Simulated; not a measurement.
# Magnetic state of GdAl2 from several starts

Aim: find out whether GdAl2 carries moments, and which collinear order costs least.

Program: an electronic-structure code. Level of theory: PBEsol with U = 6 eV on Gd f; plane-wave spin-polarised DFT, collinear, default PAW files, self-consistent single point. Results are calculated unless marked as measured.

### Step 1. Starting point

It takes space group Fd-3m (No. 227, cubic). The conventional cell has a = 7.884 Å, b = 7.884 Å, c = 7.884 Å, α = 90.00°, β = 90.00°, γ = 90.00°. Gd has 12 Al at 3.27 Å and 4 Gd at 3.41 Å nearest. Al has 6 Al at 2.79 Å and 6 Gd at 3.27 Å nearest. Farther neighbours are not listed.

### Step 2. Start 1: ferro ++

The density is converged from the given moments; the state reached depends on that start.

All moments start parallel, the simplest order.

Contents of input.yaml:

```yaml
crystal:
  lattice:
    - [0.0, 3.9421939115, 3.9421939115]
    - [3.9421939115, 0.0, 3.9421939115]
    - [3.9421939115, 3.9421939115, 0.0]
  atoms:
    - { symbol: Gd, position: [0.5, 0.5, 0.5], spin: 7.0 }
    - { symbol: Gd, position: [0.75, 0.75, 0.75], spin: 7.0 }
    - { symbol: Al, position: [0.125, 0.125, 0.125] }
    - { symbol: Al, position: [0.625, 0.125, 0.125] }
    - { symbol: Al, position: [0.125, 0.625, 0.125] }
    - { symbol: Al, position: [0.125, 0.125, 0.625] }
magnetization:
  spin_polarized: true
kpoints:
  mp_grid: { grid: [10, 10, 10] }
hamiltonian:
  xc: pbesol
  hubbard:
    sites: [{ species: Gd, l: f, u_eff: 6.0 }]
    projectors: ortho-atomic
scf:
  occupations: { method: fermi_dirac, width: 0.05 }
  lower_state_search: "off"
checkpoint:
  write: ground.run
  compress: false
  write_wavefunctions: false
  write_every: 100000
```

The run is started by

```
> dft run input.yaml --threads 4 --pin off --max-ram 8192MiB --backend cpu --events-out ev --progress --plain --runs-dir out
```

Numbers of over 12 decimals in the logs are rounded to 6 here.

What it wrote:

```text
Engine: dft, aarch64-unknown-linux-gnu
Pseudopotentials: kind: paw
Pseudopotential: Gd, paw, valence charge 18, recommended cutoff 420 eV (normal), Gd.paw
Pseudopotential: Al, paw, valence charge 3, recommended cutoff 420 eV (normal), Al.paw
Functional definition: PBEsol
  exchange = pbesol_x
  correlation = pbesol_c
Crystal: 6 atoms, lattice volume = 122.530 Å³
Basis set: ecut = 420 eV, 2421 PW (Γ)
Bands: 38, of which v1, the nominal top of the filled ones, is band 24 counted from 1 (23 counted from 0)
Symmetry: 48 space group operations
Space group: Fd-3m (ITA 227), of the structure as read, at distance tolerance 5.0e-5 Å
Magnetic group: BNS 227.128 (UNI 1630), of the structure as read, at distance tolerance 5.0e-5 Å
k-points: 47 of 1000
Non-local potential: Gd, projectors of the file, l = 0: 3, l = 1: 2, l = 2: 2, l = 3: 3
Non-local potential: Al, projectors of the file, l = 0: 2, l = 1: 2, l = 2: 1
PAW form: soft (Blöchl's): semilocal exchange-correlation on the pseudo side does not see the compensation charge
PAW frozen core: Gd, regenerated for the run's functional, and the local potential with it (the file was generated under x = pbe(κ = 0.804, μ = 0.219515), c = pbe(β = 0.066725))
PAW frozen core: Al, regenerated for the run's functional, and the local potential with it (the file was generated under x = pbe(κ = 0.804, μ = 0.219515), c = pbe(β = 0.066725))
PAW one-centre angular grid: Gd, 590 points (default); XC on 64 Gauss nodes
PAW one-centre angular grid: Al, 110 points (default); XC on 64 Gauss nodes
Initial density: superposition of atomic densities (chi_scale 0.1, normalization cell)
Starting moments: Σ|m| = 14 μB on 2 of 6 sites
Initial wavefunctions: pseudopotential atomic-orbital guess
Functional: x = pbesol(κ = 0.804, μ = 0.123457), c = pbesol(β = 0.046)
SCF iter   1: F=—  HF=-20552.702615 eV  |F-HF|=—  |Δ(HF+E_count)|=         —  Δρ=2.22e-1 (↑1.70e-1 ↓2.22e-1)  dr2=3.97e0  dr2_m=4.30e1  M=15.308 μB ∫|m|=15.540 μB  β_m=1.00  ethr=3.10e-3  ⟨swp⟩=7.9  Hψ=15978  notcnv=0  defer=3
preconditioner: auto → Kerker (q_TF=auto, 2.334 Å⁻¹)  [metal: Δε(μ)=0.013 eV  Ē_g=11.662 eV  σ=0.050 eV  W_gap=0.06  n_scr=26 (ndim 8)  ℏωp=22.3 eV  f_vac=0.000  D(μ)=2.10/eV (n_scr^D=14)]
spin=Collinear: Kerker preconditioning applied to the charge; magnetization (m = ρ↑ − ρ↓) channel mixes plain (no charge-response kernel on spin).
SCF iter   2: F=—  HF=-20544.872962 eV  |F-HF|=—  |Δ(HF+E_count)|=    7.83e0  Δρ=3.20e-2 (↑9.91e-3 ↓3.20e-2)  dr2=1.48e0  dr2_m=3.06e-1  M=15.053 μB ∫|m|=15.352 μB  β_m=0.30  ethr=3.10e-3  ⟨swp⟩=2.6  Hψ=8622  notcnv=0  defer=136
SCF iter   3: F=—  HF=-20551.494785 eV  |F-HF|=—  |Δ(HF+E_count)|=    6.62e0  Δρ=1.66e-2 (↑1.43e-2 ↓1.66e-2)  dr2=1.25e-1  dr2_m=2.42e-1  M=15.099 μB ∫|m|=15.384 μB  β_m=1.00  ethr=3.09e-3  ⟨swp⟩=3.3  Hψ=8202  notcnv=0  defer=143
SCF iter   4: F=—  HF=-20553.794313 eV  |F-HF|=—  |Δ(HF+E_count)|=    2.30e0  Δρ=1.64e-3 (↑1.63e-3 ↓1.64e-3)  dr2=9.44e-3  dr2_m=3.67e-4  M=15.039 μB ∫|m|=15.297 μB  β_m=0.30  ethr=2.60e-4  ⟨swp⟩=3.7  Hψ=9616  notcnv=0  defer=143
SCF iter   5: F=—  HF=-20555.493769 eV  |F-HF|=—  |Δ(HF+E_count)|=    1.70e0  Δρ=2.35e-3 (↑2.35e-3 ↓2.29e-3)  dr2=1.37e-2  dr2_m=1.32e-3  M=15.030 μB ∫|m|=15.277 μB  β_m=0.30  ethr=1.97e-5  ⟨swp⟩=2.5  Hψ=7523  notcnv=0  defer=144
Mixer restart at iter 5: flushing history
spin-set hold released at iteration 5 (site moments contracting): the magnetisation degrees of freedom join the quasi-Newton model from the next iteration; the mixer history was flushed
SCF iter   6: F=—  HF=-20556.291823 eV  |F-HF|=—  |Δ(HF+E_count)|=   7.98e-1  Δρ=2.66e-3 (↑2.07e-3 ↓2.66e-3)  dr2=1.53e-2  dr2_m=1.29e-3  M=15.018 μB ∫|m|=15.258 μB  β_m=0.65  ethr=1.97e-5  ⟨swp⟩=2.1  Hψ=6734  notcnv=0  defer=144
SCF iter   7: F=—  HF=-20557.082752 eV  |F-HF|=—  |Δ(HF+E_count)|=   7.91e-1  Δρ=2.11e-3 (↑2.11e-3 ↓7.15e-4)  dr2=2.63e-3  dr2_m=2.19e-3  M=14.972 μB ∫|m|=15.185 μB  β_m=0.57  ethr=1.97e-5  ⟨swp⟩=3.7  Hψ=8568  notcnv=0  defer=143
SCF iter   8: F=—  HF=-20557.078971 eV  |F-HF|=—  |Δ(HF+E_count)|=   3.78e-3  Δρ=6.54e-4 (↑5.10e-4 ↓6.54e-4)  dr2=9.01e-5  dr2_m=3.57e-4  M=14.977 μB ∫|m|=15.190 μB  β_m=0.73  ethr=5.48e-6  ⟨swp⟩=2.6  Hψ=7188  notcnv=0  defer=144
SCF iter   9: F=—  HF=-20557.079343 eV  |F-HF|=—  |Δ(HF+E_count)|=   3.72e-4  Δρ=2.18e-4 (↑2.18e-4 ↓1.68e-4)  dr2=1.42e-5  dr2_m=4.01e-5  M=14.975 μB ∫|m|=15.185 μB  β_m=0.86  ethr=1.88e-7  ⟨swp⟩=2.1  Hψ=6439  notcnv=0  defer=144
SCF iter  10: F=—  HF=-20557.079390 eV  |F-HF|=—  |Δ(HF+E_count)|=   4.74e-5  Δρ=2.01e-5 (↑2.01e-5 ↓1.72e-5)  dr2=1.55e-6  dr2_m=6.86e-8  M=14.974 μB ∫|m|=15.182 μB  β_m=0.93  ethr=2.96e-8  ⟨swp⟩=2.0  Hψ=5748  notcnv=0  defer=144
SCF iter  11: F=—  HF=-20557.079390 eV  |F-HF|=—  |Δ(HF+E_count)|=   6.68e-7  Δρ=2.39e-6 (↑2.30e-6 ↓2.39e-6)  dr2=2.84e-8  dr2_m=1.86e-9  M=14.974 μB ∫|m|=15.182 μB  β_m=0.97  ethr=2.08e-10  ⟨swp⟩=1.9  Hψ=9935  notcnv=0
SCF iter  12: F=-20557.079390 eV  HF=-20557.079390 eV  |F-HF|=3.79e-9  |Δ(HF+E_count)|=   2.24e-8  Δρ=1.11e-6 (↑1.11e-6 ↓7.52e-7)  dr2=5.07e-9  dr2_m=3.67e-10  M=14.974 μB ∫|m|=15.182 μB  ethr=5.92e-11  ⟨swp⟩=2.6  Hψ=6516  notcnv=0
SCF 1 converged in 12 iterations: F = -20557.079390 eV  dr2 = 5.07e-9
  greatest PAW one-centre occupation: 0.998 electrons in one spin orbital (limit 2), on the Gd atom at site 1 (counted from 0), in its partial waves of l = 0
SCF converged after 12 iterations
Magnetization: 14.9739 μB (31.4869 up, 16.5131 down)
Absolute magnetization: 15.1822 μB (∫|ρ↑−ρ↓|, with the PAW one-centre terms)
Spin contamination: 0.0539 ħ² per cell (⟨S²⟩ above its minimum at these occupations)
Per-site moments (μB) at R_I (Å): [(7.275530, 1.348336), (7.275530, 1.348336), (-0.016526, 1.149865), (-0.016526, 1.149865), (-0.016526, 1.149865), (-0.016526, 1.149865)]
Free energy (F): -20557.079390 eV
Harris-Foulkes:  -20557.079390 eV  (|F-HF|=3.79e-9)
Internal energy: -20557.060231 eV  (E = F + TS)
E sigma→0 (E₀):  -20557.069810 eV
Entropy (-TS):   -0.019159 eV (-3.193 meV/atom)
Fermi energy:    10.739058 eV
--- Per-component energies (eV) ---
  E_band       = -85.144290
  E_kinetic    = 906.144448
  E_local      = -5068.705049  (includes V_loc(G=0)·N_el)
  E_nonlocal   = 614.991626
  E_hartree    = 2175.322892
  E_xc         = -624.566493
  E_vxc        = -626.220139  (∫ρ·V_xc dr)
  E_hubbard    = 0.150516  (on-site DFT+U / exact-exchange correction)
  E_vhub       = -41.760870  (the Hubbard potential's part of the band-sum identity)
  E_paw        = -14508.142790  (= ΣΔE_a)
  E_vpaw       = -220.243246  (= ΣTr[D̂ρ^β])
  E_aug_tail   = -0.000010  (compensation charges beyond the density's cutoff)
  E_ewald      = -4053.654270
  E_core_change = 1.398898  (= ΣΔE_core)
  E_smearing   = -0.019159  (= −TS)
  E_closure    = -0.000000  (closes the sum)
  Σ components = -20557.079390   (vs F -20557.079390, Δ=0.00e0)
Occupation matrices written to <dir>
```

Run time: 9.1 s. Hardware: 4 threads of Arm Neoverse V2, shared host; peak memory 0.73 GiB.

Site moment by atom:

| atom | site moment (μB) |
| --- | --- |
| Gd1 | 7.28 |
| Gd2 | 7.28 |
| Al3 | -0.02 |
| Al4 | -0.02 |
| Al5 | -0.02 |
| Al6 | -0.02 |

The run ends ferromagnetic, with moments up to 7.28 μB.

### Step 3. Run 2 (antiferro +−)

Now an order with opposed moments, at the same cutoff and smearing.

input.yaml, as its differences from that of step 2:

```diff
@@ -7,3 +7,3 @@
     - { symbol: Gd, position: [0.5, 0.5, 0.5], spin: 7.0 }
-    - { symbol: Gd, position: [0.75, 0.75, 0.75], spin: 7.0 }
+    - { symbol: Gd, position: [0.75, 0.75, 0.75], spin: -7.0 }
     - { symbol: Al, position: [0.125, 0.125, 0.125] }
```

What it wrote:

```text
[...]
Crystal: 6 atoms, lattice volume = 122.530 Å³
Basis set: ecut = 420 eV, 2421 PW (Γ)
Bands: 38, of which v1, the nominal top of the filled ones, is band 24 counted from 1 (23 counted from 0)
Symmetry: 24 space group operations
[...]
k-points: 47 of 1000 (time reversal used)
[...]
Starting moments: Σ|m| = 14 μB on 2 of 6 sites
Starting magnetic order: antiferromagnet; an inversion exchanges its spin sublattices: spin-degenerate at every k-point
[...]
SCF iter   1: F=—  HF=-20552.798020 eV  |F-HF|=—  |Δ(HF+E_count)|=         —  Δρ=1.98e-1 (↑1.98e-1 ↓1.98e-1)  dr2=4.07e0  dr2_m=4.30e1  M=0.000 μB ∫|m|=15.112 μB  β_m=1.00  ethr=3.10e-3  ⟨swp⟩=6.3  Hψ=16554  notcnv=0  defer=28
[...]
SCF iter  11: F=-20557.001651 eV  HF=-20557.001651 eV  |F-HF|=1.36e-8  |Δ(HF+E_count)|=   6.05e-7  Δρ=1.64e-6 (↑1.64e-6 ↓1.64e-6)  dr2=7.59e-9  dr2_m=1.39e-9  M=0.000 μB ∫|m|=14.806 μB  ethr=2.08e-10  ⟨swp⟩=11.0  Hψ=19145  notcnv=0
SCF 1 converged in 11 iterations: F = -20557.001651 eV  dr2 = 7.59e-9
[...]
SCF converged after 11 iterations
Magnetization: 0.0000 μB (24.0000 up, 24.0000 down)
Absolute magnetization: 14.8078 μB (∫|ρ↑−ρ↓|, with the PAW one-centre terms)
[...]
Per-site moments (μB) at R_I (Å): [(7.179032, 1.348336), (-7.179032, 1.348336), (3.992844825047457e-9, 1.149865), (3.99284427964794e-9, 1.149865), (3.992844457216592e-9, 1.149865), (3.9928448854912834e-9, 1.149865)]
Free energy (F): -20557.001651 eV
[...]
Internal energy: -20556.961098 eV  (E = F + TS)
E sigma→0 (E₀):  -20556.981375 eV
Entropy (-TS):   -0.040553 eV (-6.759 meV/atom)
Fermi energy:    10.682249 eV
[...]
Occupation matrices written to <dir>
```

Elapsed: 14 s, on 4 threads; peak memory 0.71 GiB; 54 s of CPU time.

Site moment by atom:

| atom | site moment (μB) |
| --- | --- |
| Gd1 | 7.18 |
| Gd2 | -7.18 |
| Al3 | 0.00 |
| Al4 | 0.00 |
| Al5 | 0.00 |
| Al6 | 0.00 |

The run ends antiferromagnetic, with moments up to 7.18 μB, 13.0 meV an atom above the first run in free energy.

### Step 4. Order 3, typed as antiferro q=(0,1/2,1/2) +−+−

Wavevectors q are in fractions of the reciprocal vectors of the first cell as typed.

This order needs a doubled cell of 12 atoms.

input.yaml, the sections that differ from step 3:

```yaml
crystal:
  lattice:
    - [0.0, 3.9421939115, 3.9421939115]
    - [7.884387823, 0.0, 7.884387823]
    - [7.884387823, 3.9421939115, 3.9421939115]
  atoms:
    - { symbol: Gd, position: [0.5, 0.0, 0.5], spin: 7.0 }
    - { symbol: Gd, position: [0.5, 0.5, 0.5], spin: -7.0 }
    - { symbol: Gd, position: [0.75, 0.0, 0.75], spin: 7.0 }
    - { symbol: Gd, position: [0.75, 0.5, 0.75], spin: -7.0 }
    - { symbol: Al, position: [0.125, 0.0, 0.125] }
    - { symbol: Al, position: [0.125, 0.5, 0.125] }
    - { symbol: Al, position: [0.625, 0.0, 0.125] }
    - { symbol: Al, position: [0.625, 0.5, 0.125] }
    - { symbol: Al, position: [0.125, 0.25, 0.125] }
    - { symbol: Al, position: [0.125, 0.75, 0.125] }
    - { symbol: Al, position: [0.125, 0.75, 0.625] }
    - { symbol: Al, position: [0.125, 0.25, 0.625] }
kpoints:
  mp_grid: { grid: [10, 5, 10] }
# magnetization, hamiltonian, scf, checkpoint: as in step 3
```

What it wrote:

```text
[...]
Free energy (F): -41114.051102 eV
[...]
Internal energy: -41113.986104 eV  (E = F + TS)
E sigma→0 (E₀):  -41114.018603 eV
Entropy (-TS):   -0.064998 eV (-5.417 meV/atom)
Fermi energy:    10.708655 eV
[...]
Occupation matrices written to <dir>
[key lines of the parts left out:]
SCF converged after 12 iterations
Magnetization: 0.0000 μB (48.0000 up, 48.0000 down)
```

It took 47 s on 4 threads; peak memory 3.2 GiB; 3.1 min of CPU time.

Site moment by atom:

| atom | site moment (μB) |
| --- | --- |
| Gd1 | 7.23 |
| Gd2 | -7.23 |
| Gd3 | 7.23 |
| Gd4 | -7.23 |
| Al5 | 0.00 |
| Al6 | 0.00 |
| Al7 | 0.00 |
| Al8 | 0.00 |
| Al9 | 0.00 |
| Al10 | 0.00 |
| Al11 | 0.00 |
| Al12 | 0.00 |

The run ends antiferromagnetic, with moments up to 7.23 μB, 8.97 meV an atom above the first run in free energy.

### Step 5. Start 4: antiferro q=(0,0,1/2) +−+−

The density is converged from the given moments; the state reached depends on that start.

This order needs a doubled cell of 12 atoms.

This run holds the same structure in another cell (b 11.150 → 5.575 Å, c 9.656 → 11.150 Å, α 30.0 → 60.0°, β 54.7 → 60.0°).

input.yaml, the sections that differ from step 4:

```yaml
crystal:
  lattice:
    - [0.0, 3.9421939115, 3.9421939115]
    - [3.9421939115, 0.0, 3.9421939115]
    - [7.884387823, 7.884387823, 0.0]
  atoms:
    - { symbol: Gd, position: [0.5, 0.5, 0.25], spin: 7.0 }
    - { symbol: Gd, position: [0.5, 0.5, 0.75], spin: -7.0 }
    - { symbol: Gd, position: [0.75, 0.75, 0.375], spin: 7.0 }
    - { symbol: Gd, position: [0.75, 0.75, 0.875], spin: -7.0 }
    - { symbol: Al, position: [0.125, 0.125, 0.0625] }
    - { symbol: Al, position: [0.125, 0.125, 0.5625] }
    - { symbol: Al, position: [0.625, 0.125, 0.0625] }
    - { symbol: Al, position: [0.625, 0.125, 0.5625] }
    - { symbol: Al, position: [0.125, 0.625, 0.0625] }
    - { symbol: Al, position: [0.125, 0.625, 0.5625] }
    - { symbol: Al, position: [0.125, 0.125, 0.3125] }
    - { symbol: Al, position: [0.125, 0.125, 0.8125] }
kpoints:
  mp_grid: { grid: [10, 10, 5] }
# magnetization, hamiltonian, scf, checkpoint: as in step 4
```

What it wrote:

```text
[...]
Crystal: 12 atoms, lattice volume = 245.061 Å³
Basis set: ecut = 420 eV, 4813 PW (Γ)
Bands: 75, of which v1, the nominal top of the filled ones, is band 48 counted from 1 (47 counted from 0)
Symmetry: 12 space group operations
[...]
k-points: 58 of 500
[...]
Starting moments: Σ|m| = 28 μB on 4 of 12 sites
[...]
Free energy (F): -41114.094233 eV
[...]
Internal energy: -41114.025179 eV  (E = F + TS)
E sigma→0 (E₀):  -41114.059706 eV
Entropy (-TS):   -0.069054 eV (-5.755 meV/atom)
Fermi energy:    10.682666 eV
[...]
Occupation matrices written to <dir>
[key lines of the parts left out:]
SCF converged after 12 iterations
Magnetization: -0.0000 μB (48.0000 up, 48.0000 down)
```

Wall time 40 s (4 threads); peak memory 2.2 GiB.

The run ends antiferromagnetic, with moments up to 7.26 μB, 5.38 meV an atom above the first run in free energy.

### Step 6. Order 5, typed as antiferro q=(0,0,1/2) +−−+

This order needs a doubled cell of 12 atoms.

input.yaml, as its differences from that of step 5:

```diff
@@ -8,4 +8,4 @@
     - { symbol: Gd, position: [0.5, 0.5, 0.75], spin: -7.0 }
-    - { symbol: Gd, position: [0.75, 0.75, 0.375], spin: 7.0 }
-    - { symbol: Gd, position: [0.75, 0.75, 0.875], spin: -7.0 }
+    - { symbol: Gd, position: [0.75, 0.75, 0.375], spin: -7.0 }
+    - { symbol: Gd, position: [0.75, 0.75, 0.875], spin: 7.0 }
     - { symbol: Al, position: [0.125, 0.125, 0.0625] }
```

What it wrote:

```text
[...]
Crystal: 12 atoms, lattice volume = 245.061 Å³
Basis set: ecut = 420 eV, 4813 PW (Γ)
Bands: 75, of which v1, the nominal top of the filled ones, is band 48 counted from 1 (47 counted from 0)
[... 1 set-up line as in the run before ...]
[...]
k-points: 58 of 500
[...]
Starting moments: Σ|m| = 28 μB on 4 of 12 sites
[...]
Free energy (F): -41113.989975 eV
[...]
Internal energy: -41113.920080 eV  (E = F + TS)
E sigma→0 (E₀):  -41113.955028 eV
Entropy (-TS):   -0.069895 eV (-5.825 meV/atom)
Fermi energy:    10.692067 eV
[...]
Occupation matrices written to <dir>
[key lines of the parts left out:]
SCF converged after 12 iterations
Magnetization: -0.0000 μB (48.0000 up, 48.0000 down)
```

The job ended after 45 s (4 threads; peak memory 2.2 GiB; 2.9 min of CPU time).

The run ends antiferromagnetic, with moments up to 7.17 μB, 14.1 meV an atom above the first run in free energy.

### Step 7. The states side by side

Lowest of the starts tried; no proof of the ground state. Ranking, by row:

| typed order | final state | order kept | energy over the lowest (meV an atom) | energy (meV a magnetic atom) | largest moment (μB) | net moment (μB a cell) | atoms |
| --- | --- | --- | --- | --- | --- | --- | --- |
| ferro ++ | ferromagnetic | yes | 0 | 0 | 7.276 | 14.97 | 6 |
| antiferro q=(0,0,1/2) +-+- | antiferromagnetic | yes | 5.379 | 16.14 | 7.256 | 0 | 12 |
| antiferro q=(0,1/2,1/2) +-+- | antiferromagnetic | yes | 8.973 | 26.92 | 7.229 | 0 | 12 |
| antiferro +- | antiferromagnetic | yes | 12.96 | 38.87 | 7.179 | 0 | 6 |
| antiferro q=(0,0,1/2) +--+ | antiferromagnetic | yes | 14.07 | 42.2 | 7.173 | 0 | 12 |

### Step 8. Against a Heisenberg model

Couplings from a run on the lowest state (constrained moments), the nearest shells, then any above a tenth of the largest J:

| pair | distance (Å) | mean J (meV) | range within the shell (meV) |
| --- | --- | --- | --- |
| Gd–Gd | 3.41 | 4.37 | 0 |
| Gd–Gd | 5.58 | -0.0460 | 0 |
| Gd–Gd | 6.54 | -0.902 | 0 |
| Gd–Gd | 7.88 | 0.195 | 0 |
| Gd–Gd | 8.59 | 0.0355 | 0 |
| Gd–Gd | 9.66 | 0.185 | 0 |
| Gd–Gd | 10.24 | 0.363 | 0.27 |

With E = −Σ J e·e over ordered pairs, summed pair by pair out to 11.15 Å, the orders cost (meV a magnetic atom):

| typed order | self-consistent | from the couplings |
| --- | --- | --- |
| ferro ++ | 0.0 | 0.0 |
| antiferro q=(0,0,1/2) +-+- | 16.1 | 7.6 |
| antiferro q=(0,1/2,1/2) +-+- | 26.9 | 18.1 |
| antiferro +- | 38.9 | 25.8 |
| antiferro q=(0,0,1/2) +--+ | 42.2 | 30.6 |

### Step 9. Summary of results

| Property | Result |
| --- | --- |
| lowest state found | ferromagnetic (typed ferro ++) |
| largest site moment in that state | 7.28 μB |
| net moment a cell in that state | 15.0 μB |
| next state | antiferromagnetic, 16.1 meV a magnetic atom higher |

**Reading.** Of the runs that finished, the ferromagnetic state from the start «ferro ++» lies lowest, with moments up to 7.28 μB, 16 meV a magnetic atom below the next, an antiferromagnetic state. The moments on Gd change by no more than 2 % between the orders, so they keep their size. The couplings rank the orders as the self-consistent runs do; the largest miss is 13.1 meV, on an order at 38.9 meV. These are free energies at a smearing of 0.05 eV; extrapolated to zero width the step to the next state is 20.0 meV a magnetic atom.

**Limits.** Only free energies at a smearing of 0.05 eV are compared; with states at the Fermi level the differences shift at zero width. Only 5 distinct end states were reached, which is no proof of the ground state: further patterns and wavevectors are not in the ranking. The cell is a computed entry of a database, at its computed volume; whether it is the phase that this substance takes at low temperature was not checked, so the results belong to this structure alone. The program's own search for lower states was off in the run that this rests on. The 4f shell is half filled, so it carries no orbital moment to first order.

[Logs and program files are shortened in this print: banners, set-up blocks, solver, clock and traceback lines can be left out without a mark of their own.]

[Logs are printed without paths, hosts, clocks, repeated set-up lines and the standing remarks that a program may print on its own settings, such as how far it seeks lower states.]

[Hosts, paths, dates, database ids (printed as entryN), source tags and the programs' standing remarks are cut or masked in the printed files.]

[Where a cell is said to come from a database of computed structures, the database is the Materials Project.]
